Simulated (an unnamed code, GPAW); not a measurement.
**Accuracy in the optics of SnSe2 (model structure)**

How far do the settings move the optical read-outs of SnSe2 (model structure)? The cell was made here by substitution or stacking, whether or not such a phase is known. The cell is first relaxed with the unnamed code.

Method: DFT, revPBE, plane-wave PAW (GPAW data sets), scalar-relativistic, RPA, optical limit, in GPAW 26.7.0.

**1. Starting point**

The cell holds 3 atoms: 1 Sn and 2 Se. Its edges and angles: a = 3.369 Å, b = 3.369 Å, c = 29.639 Å, α = 90.0°, β = 90.0°, γ = 120.0°. All Ti replaced by Sn in a single layer of TiSe2. Vacuum lies along c. The height across the vacuum is the one that the program set for its solve, not the one typed.

**2. Relaxation**

Spectra hang on bond lengths, so the cell is first brought to its minimum.

This step: DFT, revPBE, plane-wave PAW, default files, scalar-relativistic, relaxation (unnamed code).

input.yaml

```yaml
crystal:
  lattice:
    - [3.3689240015, 0.0, 0.0]
    - [-1.6844620007, 2.9175737687, 0.0]
    - [0.0, 0.0, 19.0644416]
  atoms:
    - { symbol: Sn, position: [0.3333333333, 0.6666666667, 0.5] }
    - { symbol: Se, position: [0.0, 0.0, 0.5765731] }
    - { symbol: Se, position: [0.6666666667, 0.3333333333, 0.4234269] }
  periodic: [true, true, false]
kpoints:
  mp_grid: { grid: [8, 8, 1] }
scf:
  occupations: { method: fermi_dirac, width: 0.05 }
hamiltonian:
  xc: revpbe
output:
  forces: true
  stress: true
  write_density: true
  write_potential: true
  elf: true
  volumetric_format: npy
relax:
  f_tol: 0.02
  max_steps: 50
  cell: {}
```

Run with:

```console
$ dft run input.yaml --threads 1 --pin off --max-ram 4096MiB --backend cpu --events-out ev --progress --plain --runs-dir out
```

Numbers of over 12 decimals in the logs are rounded to 6 here.

Output:

```text
[...]
F+E_penalty+E_count = -16978.17975863 eV   max|allowed force component| = 3.459e-5 eV/Å   (the final SCF, on the basis selected at the relaxed cell)
  cell:  # Å, volume = 390.7596 Å³
    - [3.901715, -3.3432953620274856e-11, 0]
    - [-1.950858, 3.378985, 0]
    - [0, 0, 29.639294]
  atoms:
    - { symbol: Sn, position: [0.333333, 0.666667, 0.321608] }
    - { symbol: Se, position: [4.32487175224831e-18, 8.649743504599331e-19, 0.375462] }
    - { symbol: Se, position: [0.666667, 0.333333, 0.267753] }
[key lines of the parts left out:]
SCF converged after 7 iterations
Free energy (F): -16978.179759 eV
Fermi energy:    -5.574726 eV
P = ½ c Tr σ = 0.0018 N/m
```

It took 45 s on 1 thread of Intel Xeon 6975P-C (Granite Rapids), shared host; peak memory 0.64 GiB.

With the open boundary the program solves in a cell lengthened to 29.6 Å along the normal; volumes below are of that cell.

Relaxation path:

| step | energy less that of the first step (eV) | largest force component (eV/Å) | volume (Å³) |
| --- | --- | --- | --- |
| 1 | 0.0000 | 5.4094 | 291.33 |
| 2 | -1.8012 | 1.2729 | 302.80 |
| 3 | -2.6102 | 0.6539 | 332.98 |
| 4 | -2.9831 | 0.1713 | 364.03 |
| 5 | -3.0500 | 0.0286 | 382.79 |
| 6 | -3.0526 | 0.0015 | 387.55 |
| 7* | -3.0687 | 0.0027 | 387.55 |
| 8 | -3.0696 | 0.0061 | 390.18 |
| 9 | -3.0696 | 0.0000 | 390.76 |
| 10* | -3.0697 | 0.0000 | 390.76 |

Relaxation steps marked * repeat the geometry before them on a plane-wave basis chosen anew for their cell, so energy and pressure can jump there.

Forces are held to the 12 operations that the run works with; a distortion that breaks them can't arise in this run.

| cell as run | before | after | change |
| --- | --- | --- | --- |
| a (Å) | 3.369 | 3.902 | +15.8 % |
| b (Å) | 3.369 | 3.902 | +15.8 % |

The atoms that moved most (Å, along periodic axes as changes of fractional coordinates times the final cell, across vacuum about the mean position):

| atom | dx | dy | dz | length |
| --- | --- | --- | --- | --- |
| Se2 | 0.000 | 0.000 | 0.136 | 0.136 |
| Se3 | 0.000 | 0.000 | -0.136 | 0.136 |

Final coordinates:

```xyz
3
Lattice="3.9017 0.0000 0.0000 -1.9509 3.3790 0.0000 0.0000 0.0000 29.6393" Properties=species:S:1:pos:R:3
Sn    0.0000    2.2527    9.5322
Se    0.0000    0.0000   11.1284
Se    1.9509    1.1263    7.9360
```

The relaxation ends with a largest force component of 3.5e-5 eV/Å.

**3. Ground state**

The self-consistent density comes first; it also tells whether there is a gap, which decides the occupations and the need for a Drude term.

This step: DFT, revPBE, plane-wave PAW (GPAW data sets), scalar-relativistic, ground state (GPAW 26.7.0).

The cell differs from the one that the last finished run ended in (c 29.639 → 19.064 Å).

gs.py

```python
from ase import Atoms
from ase.dft.bandgap import bandgap
from gpaw import GPAW, PW, FermiDirac

atoms = Atoms(['Sn', 'Se', 'Se'],
              cell=[[3.901715301215, 0.000000000000, 0.000000000000],
                    [-1.950857650608, 3.378984569187, 0.000000000000],
                    [0.000000000000, 0.000000000000, 19.064441600000]],
              scaled_positions=[[0.333333333333, 0.666666666667, 0.500000000000],
                                [0.000000000000, 0.000000000000, 0.583726985900],
                                [0.666666666667, 0.333333333333, 0.416273014100]],
              pbc=[True, True, False])
atoms.calc = GPAW(mode=PW(400), xc='revPBE', kpts={'size': (7, 7, 1), 'gamma': True},
                  occupations=FermiDirac(0.05), maxiter=150, txt='gs.txt')
print('energy (eV)', atoms.get_potential_energy())
print('Fermi level (eV)', atoms.calc.get_fermi_level())
print('valence electrons', atoms.calc.get_number_of_electrons())
print('gap (eV)', bandgap(atoms.calc, output=None)[0])
print('direct gap (eV)', bandgap(atoms.calc, direct=True, output=None)[0])
atoms.calc.write('gs.gpw')
```

Run with:

```console
$ OMP_NUM_THREADS=1 python gs.py
```

Output:

```text
__  _  _
 | _ |_)|_||  |
 |__||  | ||/\| - 26.7.0

Versions:
  Python: 3.12.14
  ASE:    3.29.0
  Numpy:  2.5.5
  Scipy:  1.18.1
  Libxc:  7.0.0

Input parameters:
  mode=PW(ecut=400.0),
  kpts=MonkhorstPack(size=(7, 7, 1), gamma=True),
  maxiter=150,
  occupations=Occupations(name='fermi-dirac', width=0.05, fixmagmom=False),
  xc=XC(name='revPBE')

Diagonalizing LCAO Hamiltonian
Converting LCAO to pw mode

       Se
[...]
|         15 |         1.935 |     0.000 |
|         16 |         1.935 |     0.000 |

Gap: 0.939 eV
Transition (v -> c):
  (s=0, k=1, n=12, [0.14, 0.00, 0.00]) -> (s=0, k=5, n=13, [0.43, 0.00, 0.00])
Direct/indirect transitions are different
Direct gap: 1.207 eV
Transition at: (s=0, k=5, n=12, [0.43, 0.00, 0.00])
vacuum-level: 3.402  # V

--- standard output ---
energy (eV) -11.140826
Fermi level (eV) -2.150082
valence electrons 26.0
gap (eV) 0.938832
direct gap (eV) 1.207264
[key lines of the parts left out:]
Converged in 10 steps
Free energy:     -11.140837
dipole moment: (-8.102181, -11.893412, 0.000151)  # |e|*Ang
```

Read-outs, printed or worked out from the files:

```
energy                 : -11.14 eV
Fermi energy           : -2.150 eV
gap on the k-mesh      : 0.9388 eV
direct gap on the mesh : 1.207 eV
electrons              : 26
```

There is a gap, 0.94 eV on this mesh (points off the mesh can give less), so no carriers' term is needed.

**4. Bands for the response**

The response needs many more empty bands than the density does.

This step: DFT, revPBE, plane-wave PAW (GPAW data sets), scalar-relativistic, bands at fixed density (GPAW 26.7.0).

nscf.py

```python
from ase.dft.bandgap import bandgap
from gpaw import GPAW, FermiDirac

calc = GPAW('gs.gpw').fixed_density(kpts={'size': (18, 18, 1), 'gamma': True}, nbands=59, convergence={'bands': 53},
                                    occupations=FermiDirac(0.001), txt='nscf.txt')
print('gap (eV)', bandgap(calc, output=None)[0])
print('direct gap (eV)', bandgap(calc, direct=True, output=None)[0])
print('top band over the Fermi level (eV)', min(calc.get_eigenvalues(kpt=k)[52] for k in range(len(calc.get_ibz_k_points()))) - calc.get_fermi_level())
calc.write('full.gpw', mode='all')
```

Run with:

```console
$ OMP_NUM_THREADS=1 python nscf.py
```

Output:

```text
Diagonalizing LCAO Hamiltonian
Converting LCAO to pw mode
convergence criteria:
- Maximum integral of absolute [eigenst]ate change: 4e-08 eV^2 / valence electron
maximum number of iterations: 150

SCF iterations
|iter     |      energy | eigst |  dens |
|iter:   1||             | +3.50 |       |
|iter:   2||             | +2.11 |       |
|iter:   3||             | +1.19 |       |
[...]
|iter:  13||             | -6.80 |       |
|iter:  14||             | -7.37 |       |
|iter:  15||             | -7.60c|       |
SCF steps: 15
  __  _  _
 | _ |_)|_||  |
 |__||  | ||/\| - 26.7.0

Versions:
  Python: 3.12.14
  ASE:    3.29.0
  Numpy:  2.5.5
  Scipy:  1.18.1
  Libxc:  7.0.0

Input parameters:
  mode=PW(ecut=400.0),
  convergence={'bands': 53},
  gpts=array([18, 18, 90]),
  kpts=MonkhorstPack(size=(18, 18, 1), gamma=True),
  maxiter=150,
  nbands=59,
  occupations=Occupations(name='fermi-dirac', width=0.001, fixmagmom=False),
  parallel={},
  xc=XC(name='revPBE')

--- standard output ---
gap (eV) 0.852011
direct gap (eV) 1.138364
top band over the Fermi level (eV) 18.096820
```

Read-outs, printed or worked out from the files:

* gap on the k-mesh: 0.8520 eV
* direct gap on the mesh: 1.138 eV

**5. Dielectric function, RPA**

Transitions between filled and empty bands, summed over the zone, give the optical response, so mesh, band count and broadening shape it.

The induced potential is part of this response.

This step: DFT, revPBE, plane-wave PAW (GPAW data sets), scalar-relativistic, RPA, optical limit (GPAW 26.7.0).

df.py

```python
from gpaw.response.df import DielectricFunction

df = DielectricFunction('full.gpw', frequencies={'type': 'nonlinear', 'domega0': 0.03, 'omega2': 8},
                        ecut=30,
                        eta=0.1,
                        nbands=53,
                        truncation='2D',
                        txt='df.txt')
for direction in ['x', 'z']:
    df.get_polarizability(xc='RPA', direction=direction, filename=f'df_{direction}.csv')
```

Run with:

```console
$ OMP_NUM_THREADS=1 python df.py
```

Output:

```text
Using integrator: PointIntegrator
NonLinearFrequencyDescriptor(from 0.000 to 41.402 eV, 440 points)
Nonperiodic BCs:  [False False  True]
Using integrator: PointIntegrator
NonLinearFrequencyDescriptor(from 0.000 to 41.402 eV, 440 points)
Nonperiodic BCs:  [False False  True]

Calculating chi0 body with:
    Ground state adapter containing:
    Number of spins: 1
    Number of kpoints: 324
    Number of irreducible kpoints: 37
    Number of completely occupied states: 13
    Number of partially occupied states: 13

    Linear response parametrization:
    q_c: [0.0, 0.0, 0.0]
[...]
Calculating chi0 optical extensions with:
    Ground state adapter containing:
    Number of spins: 1
    Number of kpoints: 324
    Number of irreducible kpoints: 37
    Number of completely occupied states: 13
    Number of partially occupied states: 13

    Linear response parametrization:
    Number of frequency points: 440
    Planewave cutoff: 30.0
    Number of bands: 53
    Number of planewaves: 95
    Broadening (eta): 0.1
Integrating chi0 head and wings.

Symmetries of q_c:
    Direct symmetries (Uq -> q): 6
    Indirect symmetries (TUq -> q): 6
In total 12 allowed symmetries.

37 groups of equivalent kpoints. 88.580247% reduction.

Integral kind: spectral function wings
```

This step gave:

- static polarisability along x: 4.578 Å

The absorbance of the free sheet, E ∥ x has structure finer than the step of the table below, so its rows give means over 0.5 eV, whole bins alone (the curve runs from 0 to 18.0 eV). Peaks (eV: height): 3.26: 16.5, 4.65: 17.6, 6.28: 15.5, 8.39: 9.20.

Sum at mesh points, not converged in k; values under the direct gap are tails of Lorentzian lines. Table of absorbance of the free sheet, E ∥ x by photon energy; means over each step:

| photon energy (eV) | absorbance of the free sheet, E ∥ x (%) |
| --- | --- |
| 0.5 | 0.0183 |
| 1.0 | 0.140 |
| 1.5 | 0.924 |
| 2.0 | 2.96 |
| 2.5 | 5.01 |
| 3.0 | 9.80 |
| 3.5 | 12.0 |
| 4.0 | 11.9 |
| 4.5 | 15.8 |
| 5.0 | 12.2 |
| 5.5 | 11.2 |
| 6.0 | 13.0 |
| 6.5 | 11.5 |
| 7.0 | 6.59 |
| 7.5 | 4.35 |
| 8.0 | 5.28 |
| 8.5 | 8.75 |
| 9.0 | 7.71 |
| 9.5 | 6.82 |
| 10.0 | 4.71 |
| 10.5 | 4.38 |
| 11.0 | 4.72 |
| 11.5 | 4.68 |
| 12.0 | 3.91 |
| 12.5 | 3.89 |
| 13.0 | 3.13 |
| 13.5 | 3.71 |
| 14.0 | 3.60 |
| 14.5 | 3.62 |
| 15.0 | 3.46 |
| 15.5 | 3.04 |
| 16.0 | 2.47 |
| 16.5 | 2.04 |
| 17.0 | 1.97 |
| 17.5 | 2.37 |

**6. Tetrahedron sum**

Another way to do the sum over the zone.

df.py: that of step 5 with these lines changed.

```diff
@@ -7,4 +7,5 @@
                         truncation='2D',
+                        integrationmode='tetrahedron integration',
                         txt='df.txt')
-for direction in ['x', 'z']:
+for direction in ['x']:
     df.get_polarizability(xc='RPA', direction=direction, filename=f'df_{direction}.csv')
```

Run with:

```console
$ OMP_NUM_THREADS=1 python df.py
```

Output:

```text
Using integrator: TetrahedronIntegrator
NonLinearFrequencyDescriptor(from 0.000 to 41.402 eV, 440 points)
Nonperiodic BCs:  [False False  True]
Using integrator: TetrahedronIntegrator
NonLinearFrequencyDescriptor(from 0.000 to 41.402 eV, 440 points)
Nonperiodic BCs:  [False False  True]

Calculating chi0 body with:
    Ground state adapter containing:
    Number of spins: 1
    Number of kpoints: 324
    Number of irreducible kpoints: 37
    Number of completely occupied states: 13
    Number of partially occupied states: 13

    Linear response parametrization:
[...]
37 groups of equivalent kpoints. 88.580247% reduction.

Calculating chi0 optical extensions with:
    Ground state adapter containing:
    Number of spins: 1
    Number of kpoints: 324
    Number of irreducible kpoints: 37
    Number of completely occupied states: 13
    Number of partially occupied states: 13

    Linear response parametrization:
    Number of frequency points: 440
    Planewave cutoff: 30.0
    Number of bands: 53
    Number of planewaves: 95
    Broadening (eta): 0.1
Integrating chi0 head and wings.

Symmetries of q_c:
    Direct symmetries (Uq -> q): 6
    Indirect symmetries (TUq -> q): 6
In total 12 allowed symmetries.

37 groups of equivalent kpoints. 88.580247% reduction.
```

This step gave:

- static polarisability along x: 4.647 Å

The tetrahedron sum gives smoother curves; where it departs from the point sum, at least one of the two isn't converged on this mesh.

The absorbance of the free sheet has structure finer than the step of the table below, so its rows give means over 0.5 eV, whole bins alone (the curve runs from 0 to 18.0 eV). Peaks (eV: height): base run 3.26: 16.5, 4.65: 17.6, 6.28: 15.5, 8.39: 9.20; tetrahedron sum 3.26: 18.1, 4.56: 17.5, 6.28: 14.1, 8.52: 9.06.

The runs together. Absorbance of the free sheet against photon energy; means over each step:

| photon energy (eV) | base run (%) | tetrahedron sum (%) |
| --- | --- | --- |
| 0.5 | 0.0183 | 0.0176 |
| 1.0 | 0.140 | 0.123 |
| 1.5 | 0.924 | 0.818 |
| 2.0 | 2.96 | 2.73 |
| 2.5 | 5.01 | 5.50 |
| 3.0 | 9.80 | 9.93 |
| 3.5 | 12.0 | 13.5 |
| 4.0 | 11.9 | 11.7 |
| 4.5 | 15.8 | 15.6 |
| 5.0 | 12.2 | 13.1 |
| 5.5 | 11.2 | 11.5 |
| 6.0 | 13.0 | 12.9 |
| 6.5 | 11.5 | 10.9 |
| 7.0 | 6.59 | 6.52 |
| 7.5 | 4.35 | 4.14 |
| 8.0 | 5.28 | 5.22 |
| 8.5 | 8.75 | 8.61 |
| 9.0 | 7.71 | 7.57 |
| 9.5 | 6.82 | 6.71 |
| 10.0 | 4.71 | 5.01 |
| 10.5 | 4.38 | 4.25 |
| 11.0 | 4.72 | 4.80 |
| 11.5 | 4.68 | 4.65 |
| 12.0 | 3.91 | 3.95 |
| 12.5 | 3.89 | 3.87 |
| 13.0 | 3.13 | 3.15 |
| 13.5 | 3.71 | 3.78 |
| 14.0 | 3.60 | 3.74 |
| 14.5 | 3.62 | 3.54 |
| 15.0 | 3.46 | 3.42 |
| 15.5 | 3.04 | 3.18 |
| 16.0 | 2.47 | 2.46 |
| 16.5 | 2.04 | 2.05 |
| 17.0 | 1.97 | 2.14 |
| 17.5 | 2.37 | 2.45 |

The static polarisability goes from 4.58 to 4.65 Å.

**7. Broadening, 0.5 eV**

Only the lines' width or shape changes, not the transitions.

df.py: that of step 6 with these lines changed.

```diff
@@ -4,6 +4,5 @@
                         ecut=30,
-                        eta=0.1,
+                        eta=0.5,
                         nbands=53,
                         truncation='2D',
-                        integrationmode='tetrahedron integration',
                         txt='df.txt')
```

Run with:

```console
$ OMP_NUM_THREADS=1 python df.py
```

Output:

```text
Using integrator: PointIntegrator
NonLinearFrequencyDescriptor(from 0.000 to 41.402 eV, 440 points)
Nonperiodic BCs:  [False False  True]
Using integrator: PointIntegrator
NonLinearFrequencyDescriptor(from 0.000 to 41.402 eV, 440 points)
Nonperiodic BCs:  [False False  True]

Calculating chi0 body with:
    Ground state adapter containing:
    Number of spins: 1
    Number of kpoints: 324
    Number of irreducible kpoints: 37
    Number of completely occupied states: 13
    Number of partially occupied states: 13

    Linear response parametrization:
    q_c: [0.0, 0.0, 0.0]
[...]
Calculating chi0 optical extensions with:
    Ground state adapter containing:
    Number of spins: 1
    Number of kpoints: 324
    Number of irreducible kpoints: 37
    Number of completely occupied states: 13
    Number of partially occupied states: 13

    Linear response parametrization:
    Number of frequency points: 440
    Planewave cutoff: 30.0
    Number of bands: 53
    Number of planewaves: 95
    Broadening (eta): 0.5
Integrating chi0 head and wings.

Symmetries of q_c:
    Direct symmetries (Uq -> q): 6
    Indirect symmetries (TUq -> q): 6
In total 12 allowed symmetries.

37 groups of equivalent kpoints. 88.580247% reduction.

Integral kind: spectral function wings
```

This step gave:

* static polarisability along x: 4.474 Å

The absorbance of the free sheet has structure finer than the step of the table below, so its rows give means over 0.5 eV, whole bins alone (the curve runs from 0 to 18.0 eV). Peaks (eV: height): base run 3.26: 16.5, 4.65: 17.6, 6.28: 15.5, 8.39: 9.20; broadening, 0.5 eV 4.61: 12.5.

The runs together. Absorbance of the free sheet against photon energy; means over each step:

| photon energy (eV) | base run (%) | broadening, 0.5 eV (%) |
| --- | --- | --- |
| 0.5 | 0.0183 | 0.0796 |
| 1.0 | 0.140 | 0.386 |
| 1.5 | 0.924 | 1.21 |
| 2.0 | 2.96 | 2.76 |
| 2.5 | 5.01 | 4.87 |
| 3.0 | 9.80 | 7.80 |
| 3.5 | 12.0 | 9.97 |
| 4.0 | 11.9 | 11.0 |
| 4.5 | 15.8 | 12.3 |
| 5.0 | 12.2 | 11.9 |
| 5.5 | 11.2 | 11.3 |
| 6.0 | 13.0 | 11.3 |
| 6.5 | 11.5 | 10.2 |
| 7.0 | 6.59 | 7.91 |
| 7.5 | 4.35 | 6.47 |
| 8.0 | 5.28 | 6.58 |
| 8.5 | 8.75 | 7.43 |
| 9.0 | 7.71 | 7.27 |
| 9.5 | 6.82 | 6.53 |
| 10.0 | 4.71 | 5.58 |
| 10.5 | 4.38 | 5.05 |
| 11.0 | 4.72 | 4.90 |
| 11.5 | 4.68 | 4.68 |
| 12.0 | 3.91 | 4.32 |
| 12.5 | 3.89 | 4.05 |
| 13.0 | 3.13 | 3.78 |
| 13.5 | 3.71 | 3.77 |
| 14.0 | 3.60 | 3.73 |
| 14.5 | 3.62 | 3.64 |
| 15.0 | 3.46 | 3.47 |
| 15.5 | 3.04 | 3.17 |
| 16.0 | 2.47 | 2.80 |
| 16.5 | 2.04 | 2.53 |
| 17.0 | 1.97 | 2.45 |
| 17.5 | 2.37 | 2.55 |

The static polarisability goes from 4.58 to 4.47 Å.

(Part 1 of 2 ends here.)

[Machine, clock and banner lines and Python warnings are left out of the logs.]

[Logs are printed without paths, hosts, clocks, repeated set-up lines and the standing remarks that a program may print on its own settings, such as how far it seeks lower states.]

[Hosts, paths, dates, database ids (printed as entryN), source tags and the programs' standing remarks are cut or masked in the printed files.]
